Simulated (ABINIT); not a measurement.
A series of runs on SrTiO3 (Tausonite).

```xyz
5
Lattice="3.9053 0.0000 0.0000 0.0000 3.9053 0.0000 0.0000 0.0000 3.9053" Properties=species:S:1:pos:R:3 pbc="T T T"
Sr    1.9526    1.9526    1.9526
Ti    0.0000    0.0000    0.0000
O     1.9526    0.0000    0.0000
O     0.0000    1.9526    0.0000
O     0.0000    0.0000    1.9526
```

The cell and positions come from the Crystallography Open Database and are kept as given unless a step says otherwise.

One G0W0 run on PBE (4×4×4 mesh, 147 bands, screening to 130.6 eV, Godby-Needs plasmon pole) corrected all points of the mesh. The rows give the lowest empty level at some of them and its correction, each set counted from its own valence top. Program: ABINIT 10.8.3.

```
              k point  PBE level (eV)  correction (eV)
                    Γ           1.908            1.565
(0.500, 0.000, 0.000)           2.075            1.631
(0.500, 0.250, 0.250)           3.526            1.758
(0.500, 0.500, 0.250)           4.123            1.839
```

Fit the values against the PBE level by a straight line and predict the withheld point, (0.500, 0.250, 0.000) (PBE level = 3.028). How good is the prediction?

Least squares: the means are x = 2.908 and y = 1.698 eV; Σ(x − x̄)(y − ȳ) = 0.3967 and Σ(x − x̄)² = 3.553, so the slope is 0.1116.

correction: 1.374 +0.1116 x eV, with an r.m.s. residual of 0.018 eV. It predicts 1.712 eV; the run gave 1.711 eV, a miss of −0.001 eV, 0 % of the range of the series. The miss is well under the scatter of the fit, which is partly luck.

A rigid shift has slope zero. Here the lowest empty band is stretched by 11.2 %, and over these points the correction spans 0.27 eV.

Limits: not at the basis limit; no spin-orbit coupling; coarse k mesh.

Measured cost of this study's runs, whether or not they are used above (ABINIT, PBE, SrTiO3, 5 atoms, cutoff 38 Ha), all on 4 MPI ranks of Arm Neoverse N1, shared host:

| run | k-mesh | bands | screening cutoff | frequencies | wall time |
| --- | --- | --- | --- | --- | --- |
| SCF | 6×6×6 | – | – | – | 59 s |
| states at fixed density | 4×4×4 | 155 | – | – | 4.8 min |
| screening | 4×4×4 | 147 | 4.8 Ha | plasmon pole | 2.9 min |
| G0W0 self-energy | 4×4×4 | 147 | 4.8 Ha | plasmon pole | 11 min |

Each time is that of one step. Some steps read the files of earlier runs, which need not all be listed here.

[Paths, hosts, dates, memory and timing lines, banners, echoed tables and standing remarks are left out of the program output.]

[Logs are printed without paths, hosts, clocks, repeated set-up lines and the standing remarks that a program may print on its own settings, such as how far it seeks lower states.]

[Runs of the session that timed out or met a known fault of the program may be left out.]

[Hosts, paths, dates, database ids (printed as entryN), source tags and the programs' standing remarks are cut or masked in the printed files.]

[G0W0 gaps are taken among the corrected bands and points alone; a level outside them can change the order at an edge.]

[Where the unnamed code stands beside ABINIT at settings called matched, ABINIT's density can come from a denser mesh and the files from another edition; pairs whose starting gaps differed by over 0.03 eV were left out, so agreement reads better than it is.]
